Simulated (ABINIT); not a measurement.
# Quasiparticle gap of CaF2 (Fluorite) in ABINIT, part 2 of 3

Aim: the G0W0 gap of CaF2 (Fluorite) on PBE, step by step.

ABINIT 10.8.3; PBE and many-body steps on it, plane waves. Known limits of the many-body steps: not at the basis limit; coarse k mesh.

So far. Step 2 (Ground state): The gap is indirect, with the least direct gap 0.25 eV higher.

### 3. Bands along the symmetry lines

Level of this step: DFT, PBE, plane waves, norm-conserving pseudopotentials (ABINIT).

Levels along a band path, at the cheap level, show where the edges lie and whether the meshes to come will hold them.

File run.abi:

```
acell 3*1.0 Angstrom
rprim 
  -0.000000000000 2.731000000000 2.731000000000
  2.731000000000 0.000000000000 2.731000000000
  2.731000000000 2.731000000000 -0.000000000000
ntypat 2
znucl 20 9
natom 3
typat 1 2 2
xred 
  0.000000000000 0.000000000000 0.000000000000
  0.250000000000 0.250000000000 0.250000000000
  0.750000000000 0.750000000000 0.750000000000
pp_dirpath "pseudos"
pseudos "Ca.upf, F.upf"
ecut 36
iscf -2
irdden 1
kptopt 0
nkpt 50
kpt 
  0.00000000 0.00000000 0.00000000
  0.06250000 0.00000000 0.06250000
  0.12500000 0.00000000 0.12500000
  0.18750000 0.00000000 0.18750000
  0.25000000 0.00000000 0.25000000
  0.31250000 0.00000000 0.31250000
  0.37500000 0.00000000 0.37500000
  0.43750000 0.00000000 0.43750000
  0.50000000 0.00000000 0.50000000
  0.51562500 0.03125000 0.51562500
  0.53125000 0.06250000 0.53125000
  0.54687500 0.09375000 0.54687500
  0.56250000 0.12500000 0.56250000
  0.57812500 0.15625000 0.57812500
  0.59375000 0.18750000 0.59375000
  0.60937500 0.21875000 0.60937500
  0.62500000 0.25000000 0.62500000
  0.37500000 0.37500000 0.75000000
  0.32812500 0.32812500 0.65625000
  0.28125000 0.28125000 0.56250000
  0.23437500 0.23437500 0.46875000
  0.18750000 0.18750000 0.37500000
  0.14062500 0.14062500 0.28125000
  0.09375000 0.09375000 0.18750000
  0.04687500 0.04687500 0.09375000
  0.00000000 0.00000000 0.00000000
  0.06250000 0.06250000 0.06250000
  0.12500000 0.12500000 0.12500000
  0.18750000 0.18750000 0.18750000
  0.25000000 0.25000000 0.25000000
  0.31250000 0.31250000 0.31250000
  0.37500000 0.37500000 0.37500000
  0.43750000 0.43750000 0.43750000
  0.50000000 0.50000000 0.50000000
  0.50000000 0.46875000 0.53125000
  0.50000000 0.43750000 0.56250000
  0.50000000 0.40625000 0.59375000
  0.50000000 0.37500000 0.62500000
  0.50000000 0.34375000 0.65625000
  0.50000000 0.31250000 0.68750000
  0.50000000 0.28125000 0.71875000
  0.50000000 0.25000000 0.75000000
  0.50000000 0.21875000 0.71875000
  0.50000000 0.18750000 0.68750000
  0.50000000 0.15625000 0.65625000
  0.50000000 0.12500000 0.62500000
  0.50000000 0.09375000 0.59375000
  0.50000000 0.06250000 0.56250000
  0.50000000 0.03125000 0.53125000
  0.50000000 0.00000000 0.50000000
istwfk *1
nband 19
nbdbuf 2
tolwfr 1e-08
nstep 40
prtwf 0
prtvol 0
indata_prefix "in"
outdata_prefix "out"
tmpdata_prefix "tmp"
```

Started as:

```bash
$ OMP_NUM_THREADS=1 mpirun -n 8 abinit run.abi > log
```

Numbers of over 12 decimals in the logs are rounded to 6 here.

Log:

```text
.Version 10.8.3 of ABINIT. v10.8.2 released Aug 2026.

 Symmetries : space group Fm -3 m (#225); Bravais cF (face-center cubic)
[... echo of the input left out ...]
== DATASET  1 ==================================================================
-   mpi_nproc: 8, omp_nthreads: 1 (-1 if OMP is not activated)

--- !DatasetInfo
iteration_state: {dtset: 1, }
dimensions: {natom: 3, nkpt: 50, mband: 19, nsppol: 1, nspinor: 1, nspden: 1, mpw: 2874, }
cutoff_energies: {ecut:  36.0, pawecutdg:  -1.0, }
electrons: {nelect:   2.40000000E+01, charge:   0.00000000E+00, occopt:   1.00000000E+00, tsmear:   1.00000000E-02, }

 Real(R)+Recip(G) space primitive vectors, cartesian coordinates (Bohr,Bohr^-1):
 R(1)=  0.0000000  5.1608420  5.1608420  G(1)= -0.0968834  0.0968834  0.0968834
 R(2)=  5.1608420  0.0000000  5.1608420  G(2)=  0.0968834 -0.0968834  0.0968834
 R(3)=  5.1608420  5.1608420  0.0000000  G(3)=  0.0968834  0.0968834 -0.0968834
 Unit cell volume ucvol=  2.7491073E+02 bohr^3
 Angles (23,13,12)=  6.00000000E+01  6.00000000E+01  6.00000000E+01 degrees

 getcut: wavevector=  0.0000  0.0000  0.0000  ngfft=  40  40  40
         ecut(hartree)=     36.000   => boxcut(ratio)=   2.02912

--- Pseudopotential description ------------------------------------------------
- Ca Generated using ONCVPSP code by D. R. Hamann
- 20.00000  10.00000  171031                  znucl, zion, pspdat
12 -101130 2 -1 1766                          pspcod,pspxc,lmax,lloc,mmax
     nproj     2     2     2
  pspatm : epsatm=   12.33471919
         --- l  ekb(1:nproj) -->
             0   10.063789    0.972391
             1    3.049878    0.471799
             2   -3.406671   -1.078890
 pspatm: atomic psp has been read  and splines computed

- F Generated using ONCVPSP code by D. R. Hamann
-  9.00000   7.00000  171031                  znucl, zion, pspdat
12 -101130 2 -1 832                           pspcod,pspxc,lmax,lloc,mmax
     nproj     2     2     1
  pspatm : epsatm=    4.87625608
         --- l  ekb(1:nproj) -->
[...]
2   -2.441503
 pspatm: atomic psp has been read  and splines computed

--------------------------------------------------------------------------------

================================================================================
 prteigrs : about to open file out_EIG
 Non-SCF case, kpt    1 (  0.00000  0.00000  0.00000), residuals and eigenvalues=
  1.90E-09  6.74E-09  7.42E-09  1.22E-09  2.24E-09  4.17E-09  2.64E-09  3.02E-09
  2.39E-09  3.12E-09  6.04E-09  6.53E-09  9.95E-10  5.94E-09  8.03E-09  9.79E-09
[...]
-1.2797E+00 -6.8522E-01 -6.5691E-01 -5.7890E-01 -5.7890E-01 -5.7890E-01
 -3.2367E-02 -3.2367E-02 -3.2367E-02  3.5160E-02  3.5160E-02  3.5160E-02
  3.1390E-01  3.8217E-01  3.8217E-01  4.5720E-01  4.5720E-01  4.5720E-01
  6.6866E-01
 Non-SCF case, kpt    2 (  0.06250  0.00000  0.06250), residuals and eigenvalues=
  7.73E-09  6.58E-09  4.58E-09  1.60E-09  7.62E-09  2.50E-09  1.93E-09  3.07E-09
[...]
6.6486E-01
 Non-SCF case, kpt    3 (  0.12500  0.00000  0.12500), residuals and eigenvalues=
[...]
6.5618E-01
[...]
Non-SCF case, kpt   49 (  0.50000  0.03125  0.53125), residuals and eigenvalues=
[...]
5.8984E-01
 Non-SCF case, kpt   50 (  0.50000  0.00000  0.50000), residuals and eigenvalues=
[...]
-5.4144E-02 -1.5724E-02 -1.5724E-02  3.1282E-02  3.1282E-02  4.4449E-02
  3.4376E-01  3.9508E-01  4.1553E-01  4.4421E-01  4.4421E-01  5.3467E-01
  5.9030E-01

--- !ResultsGS
iteration_state: {dtset: 1, }
comment   : Summary of ground state results
lattice_vectors:
- [ -0.0000000,   5.1608420,   5.1608420, ]
- [  5.1608420,   0.0000000,   5.1608420, ]
- [  5.1608420,   5.1608420,  -0.0000000, ]
lattice_lengths: [   7.29853,    7.29853,    7.29853, ]
lattice_angles: [ 60.000,  60.000,  60.000, ] # degrees, (23, 13, 12)
lattice_volume:   2.7491073E+02
convergence: {deltae:  0.000E+00, res2:  0.000E+00, residm:  9.965E-09, diffor:  0.000E+00, }
etotal    :  -8.82847361E+01
entropy   :   0.00000000E+00
fermie    :   4.44485800E-02
cartesian_stress_tensor: null
pressure_GPa: null
xred      :
- [  0.0000E+00,   0.0000E+00,   0.0000E+00, Ca]
- [  2.5000E-01,   2.5000E-01,   2.5000E-01,  F]
- [  7.5000E-01,   7.5000E-01,   7.5000E-01,  F]
cartesian_forces: null
force_length_stats: {min: null, max: null, mean: null, }

 Integrated electronic density in atomic spheres:
 ------------------------------------------------
 Atom  Sphere_radius  Integrated_density
[...]
================================================================================

 ----iterations are completed or convergence reached----

 Mean square residual over all n,k,spin=   51.124E-10; max=  99.648E-10
 reduced coordinates (array xred) for    3 atoms
[...]
cartesian coordinates (angstrom) at end:
    1      0.000000     0.000000     0.000000
    2      1.365500     1.365500     1.365500
    3      4.096500     4.096500     4.096500
 length scales=  1.889726125908  1.889726125908  1.889726125908 bohr
              =  1.000000000000  1.000000000000  1.000000000000 angstroms
 prteigrs : about to open file out_EIG
 Eigenvalues (hartree) for nkpt=  50  k points:
 kpt#   1, nband= 19, wtk=  1.00000, kpt=  0.0000  0.0000  0.0000 (reduced coord)
[...]
kpt#   2, nband= 19, wtk=  1.00000, kpt=  0.0625  0.0000  0.0625 (reduced coord)
[...]
kpt#   3, nband= 19, wtk=  1.00000, kpt=  0.1250  0.0000  0.1250 (reduced coord)
[...]
kpt#  49, nband= 19, wtk=  1.00000, kpt=  0.5000  0.0313  0.5313 (reduced coord)
[...]
0.44424    0.53686    0.58984
 kpt#  50, nband= 19, wtk=  1.00000, kpt=  0.5000  0.0000  0.5000 (reduced coord)
  -1.27807   -0.69775   -0.66805   -0.58268   -0.58268   -0.55409   -0.05414   -0.01572
  -0.01572    0.03128    0.03128    0.04445    0.34376    0.39508    0.41553    0.44421
   0.44421    0.53467    0.59030

== END DATASET(S) ==============================================================
================================================================================

 -outvars: echo values of variables after computation  --------
            nband          19
             nkpt          50
          spgroup         225
 [... the other variables as echoed above ...]

 Calculation completed.
```

The job ended after 5.1 s (8 MPI ranks of AMD EPYC 9R45, shared host; peak memory 0.57 GiB; 39 s of CPU time).

This step gave:

```yaml
gap: 7.332 eV
k_of_the_valence_top: 0.5, 0, 0.5
k_of_the_conduction_bottom: 0, 0, 0
least_direct_gap: 7.585 eV
```

The gap is 7.332 eV, as in the run before at this level.

Electronic bands along the path, in eV, zero at the top of the highest filled band:

```
    point  band 9  band 10  band 11  band 12  band 13  band 14  band 15  band 16
        Γ   -2.09    -0.25    -0.25    -0.25     7.33     9.19     9.19    11.23
  halfway   -1.60    -1.13    -0.25    -0.25     8.63     9.51     9.61    10.51
        X   -1.64    -0.36    -0.36     0.00     8.14     9.54    10.10    10.88
  halfway   -1.60    -0.43    -0.38    -0.02     8.22     9.59    10.02    10.67
        U   -1.49    -0.64    -0.44    -0.10     8.40     9.73     9.83    10.36
jump to K   -1.49    -0.64    -0.44    -0.10     8.40     9.73     9.83    10.36
  halfway   -1.33    -1.17    -0.80    -0.22     8.82     9.29     9.58    10.57
        Γ   -2.09    -0.25    -0.25    -0.25     7.33     9.19     9.19    11.23
  halfway   -1.67    -0.81    -0.50    -0.50     8.63     9.30     9.30    10.85
        L   -1.28    -1.23    -0.83    -0.83     9.40     9.40     9.77    10.77
  halfway   -1.26    -0.96    -0.49    -0.42     8.75     9.58     9.88    10.33
        W   -1.03    -1.03    -0.27    -0.09     8.47     9.76     9.95     9.95
  halfway   -1.47    -0.56    -0.32    -0.04     8.29     9.64     9.95    10.48
        X   -1.64    -0.36    -0.36     0.00     8.14     9.54    10.10    10.88
```

### 4. Empty states on the mesh, 4×4×4 mesh, 86 bands

The sums over transitions need many empty states on a uniform mesh; this step solves for them.

File run.abi:

```
acell 3*1.0 Angstrom
rprim 
  -0.000000000000 2.731000000000 2.731000000000
  2.731000000000 0.000000000000 2.731000000000
  2.731000000000 2.731000000000 -0.000000000000
ntypat 2
znucl 20 9
natom 3
typat 1 2 2
xred 
  0.000000000000 0.000000000000 0.000000000000
  0.250000000000 0.250000000000 0.250000000000
  0.750000000000 0.750000000000 0.750000000000
pp_dirpath "pseudos"
pseudos "Ca.upf, F.upf"
ecut 36
ngkpt 4 4 4
nshiftk 1
shiftk 0 0 0
kptopt 1
chksymbreak 0
irdden 1
istwfk *1
nband 86
prtvol 0
optdriver 6
gwr_task "HDIAGO"
paral_kgb 0
occopt 1
indata_prefix "in"
outdata_prefix "out"
tmpdata_prefix "tmp"
```

Log:

```text
[banner, memory and clock lines left out]
.Version 10.8.3 of ABINIT. v10.8.2 released Aug 2026.

 Symmetries : space group Fm -3 m (#225); Bravais cF (face-center cubic)
[... echo of the input left out ...]
== DATASET  1 ==================================================================
-   mpi_nproc: 8, omp_nthreads: 1 (-1 if OMP is not activated)

--- !DatasetInfo
iteration_state: {dtset: 1, }
dimensions: {natom: 3, nkpt: 8, mband: 86, nsppol: 1, nspinor: 1, nspden: 1, mpw: 2874, }
cutoff_energies: {ecut:  36.0, pawecutdg:  -1.0, }
electrons: {nelect:   2.40000000E+01, charge:   0.00000000E+00, occopt:   1.00000000E+00, tsmear:   1.00000000E-02, }

.Using double precision arithmetic; gwpc =  8

- Reading GS density from: in_DEN

--- Pseudopotential description ------------------------------------------------
- Ca Generated using ONCVPSP code by D. R. Hamann
- 20.00000  10.00000  171031                  znucl, zion, pspdat
12 -101130 2 -1 1766                          pspcod,pspxc,lmax,lloc,mmax
     nproj     2     2     2
  pspatm : epsatm=   12.33471919
         --- l  ekb(1:nproj) -->
             0   10.063789    0.972391
             1    3.049878    0.471799
             2   -3.406671   -1.078890
 pspatm: atomic psp has been read  and splines computed

- F Generated using ONCVPSP code by D. R. Hamann
-  9.00000   7.00000  171031                  znucl, zion, pspdat
12 -101130 2 -1 832                           pspcod,pspxc,lmax,lloc,mmax
     nproj     2     2     1
  pspatm : epsatm=    4.87625608
         --- l  ekb(1:nproj) -->
             0    6.519403    1.070094
             1   -3.955629   -1.291931
             2   -2.441503
 pspatm: atomic psp has been read  and splines computed

   5.30093553E+02                                ecore*ucvol(ha*bohr**3)

 Total charge density [el/Bohr^3]
)     Maximum=    1.4530E+00  at reduced coord.    0.7500    0.7750    0.8000
)     Minimum=    9.0567E-04  at reduced coord.    0.5000    0.5000    0.5000
   Integrated=    2.4000E+01

 === KS gaps after direct diagonalization ===
 Indirect band gap semiconductor
 Fundamental gap:     7.332 (eV)
   VBM:     1.210 (eV) at k: [ 5.0000E-01,  5.0000E-01,  0.0000E+00]
   CBM:     8.542 (eV) at k: [ 0.0000E+00,  0.0000E+00,  0.0000E+00]
 Direct gap:         7.585 (eV) at k: [ 0.0000E+00,  0.0000E+00,  0.0000E+00]

== END DATASET(S) ==============================================================

 -outvars: echo values of variables after computation  --------
           etotal      0.0000000000E+00
            nband          86
             nkpt           8
          spgroup         225
 [... the other variables as echoed above ...]

 Calculation completed.
```

It took 9.7 s on 8 MPI ranks; peak memory 3.9 GiB; 76 s of CPU time.

Numbers from this step:

```
gap                                                           : 7.332 eV
k of the valence top                                          : 0.5, 0.5, 0
k of the conduction bottom                                    : 0, 0, 0
least direct gap                                              : 7.585 eV
k points computed                                             : 8
lowest point of the top converged band, above the valence top : 73.7226 eV
```

On this mesh the gap is 7.332 eV.

### 5. Screening, 4×4×4 mesh, 78 bands, screening to 136.1 eV

The RPA dielectric matrix is built and inverted for each q.

This step: RPA screening on PBE, plane waves, norm-conserving pseudopotentials.

run.abi, as its differences from that of step 4:

```diff
@@ -21,10 +21,11 @@
 chksymbreak 0
-irdden 1
 istwfk *1
-nband 86
-prtvol 0
-optdriver 6
-gwr_task "HDIAGO"
-paral_kgb 0
 occopt 1
+irdwfk 1
+optdriver 3
+nband 78
+ecuteps 5
+inclvkb 2
+awtr 1
+symchi 1
 indata_prefix "in"
```

Log:

```text
.Version 10.8.3 of ABINIT. v10.8.2 released Aug 2026.

 Symmetries : space group Fm -3 m (#225); Bravais cF (face-center cubic)
[... echo of the input left out ...]
== DATASET  1 ==================================================================
-   mpi_nproc: 8, omp_nthreads: 1 (-1 if OMP is not activated)

--- !DatasetInfo
iteration_state: {dtset: 1, }
dimensions: {natom: 3, nkpt: 8, mband: 78, nsppol: 1, nspinor: 1, nspden: 1, mpw: 2874, }
cutoff_energies: {ecut:  36.0, pawecutdg:  -1.0, }
electrons: {nelect:   2.40000000E+01, charge:   0.00000000E+00, occopt:   1.00000000E+00, tsmear:   1.00000000E-02, }

 SCREENING: Calculation of the susceptibility and dielectric matrices

 Based on a program developped by R.W. Godby, V. Olevano, G. Onida, and L. Reining.
 Incorporated in ABINIT by V. Olevano, G.-M. Rignanese, and M. Torrent.
.Using double precision arithmetic ; gwpc =  8

[... cell and pseudopotentials left out ...]
--------------------------------------------------------------------------------

 ==== K-mesh for the wavefunctions ====
 Number of points in the irreducible wedge :     8
[... list of points left out ...]
 Together with 48 symmetry operations and time-reversal symmetry
 yields    64 points in the full Brillouin Zone.

 ==== Q-mesh for the screening function ====
 Number of points in the irreducible wedge :     8
[... list of points left out ...]
 Together with 48 symmetry operations and time-reversal symmetry
 yields    64 points in the full Brillouin Zone.

 setmesh: FFT mesh size selected  =    27x   27x   27
          total number of points  =        19683

 vcoul_init : cutoff-mode = AUXILIARY_FUNCTION
 q-points for optical limit:   1
     1)      0.000010    0.000020    0.000030

- screening: taking advantage of time-reversal symmetry
- Maximum band index for partially occupied states nbvw = 12
- Remaining bands to be divided among processors   nbcw = 66
- Number of bands treated by each node ~8

 Number of electrons calculated from density =   24.0000; Expected =   24.0000
 average of density, n =  0.087301
 r_s =    1.3984
 omega_plasma =   28.5013 [eV]

 calculating chi0 at frequencies [eV] :
  1    0.000000E+00    0.000000E+00
  2    0.000000E+00    2.850135E+01

--------------------------------------------------------------------------------
  q-point number  1        q = ( 0.000000, 0.000000, 0.000000) [r.l.u.]
--------------------------------------------------------------------------------
[... chi0 elements left out ...]
 For q-point:  0.000010 0.000020 0.000030
  dielectric constant =   2.1787
  dielectric constant without local fields =   2.3551

  Average fulfillment of the sum rule on Im[epsilon] for q-point    1 :     54.89  [%]
[... wings left out ...]
  q-point number  2        q = ( 0.250000, 0.000000, 0.000000) [r.l.u.]
--------------------------------------------------------------------------------
[... chi0 elements left out ...]
  Average fulfillment of the sum rule on Im[epsilon] for q-point    2 :     66.72  [%]

 [... 6 further q-points ...]
```

Wall time 5.6 s (8 MPI ranks); peak memory 1.2 GiB; 43 s of CPU time.

This step gave:

* ε∞ with local fields, on this mesh, along the program's q direction: 2.179
* the same without local fields: 2.355
* plasma frequency: 28.50 eV
* plane waves in the screening matrix: 137

Local fields lower ε∞ by 7 %. On a Γ-centred mesh this coarse the value itself is usually too large, while a short band sum pulls it down.

(Part 2 of 3 ends here.)

[Paths, hosts, dates, memory and timing lines, banners, echoed tables and standing remarks are left out of the program output.]

[Logs are printed without paths, hosts, clocks, repeated set-up lines and the standing remarks that a program may print on its own settings, such as how far it seeks lower states.]

[Runs of the session that timed out or met a known fault of the program may be left out.]

[Hosts, paths, dates, database ids (printed as entryN), source tags and the programs' standing remarks are cut or masked in the printed files.]

[G0W0 gaps are taken among the corrected bands and points alone; a level outside them can change the order at an edge.]

[Where the unnamed code stands beside ABINIT at settings called matched, ABINIT's density can come from a denser mesh and the files from another edition; pairs whose starting gaps differed by over 0.03 eV were left out, so agreement reads better than it is.]
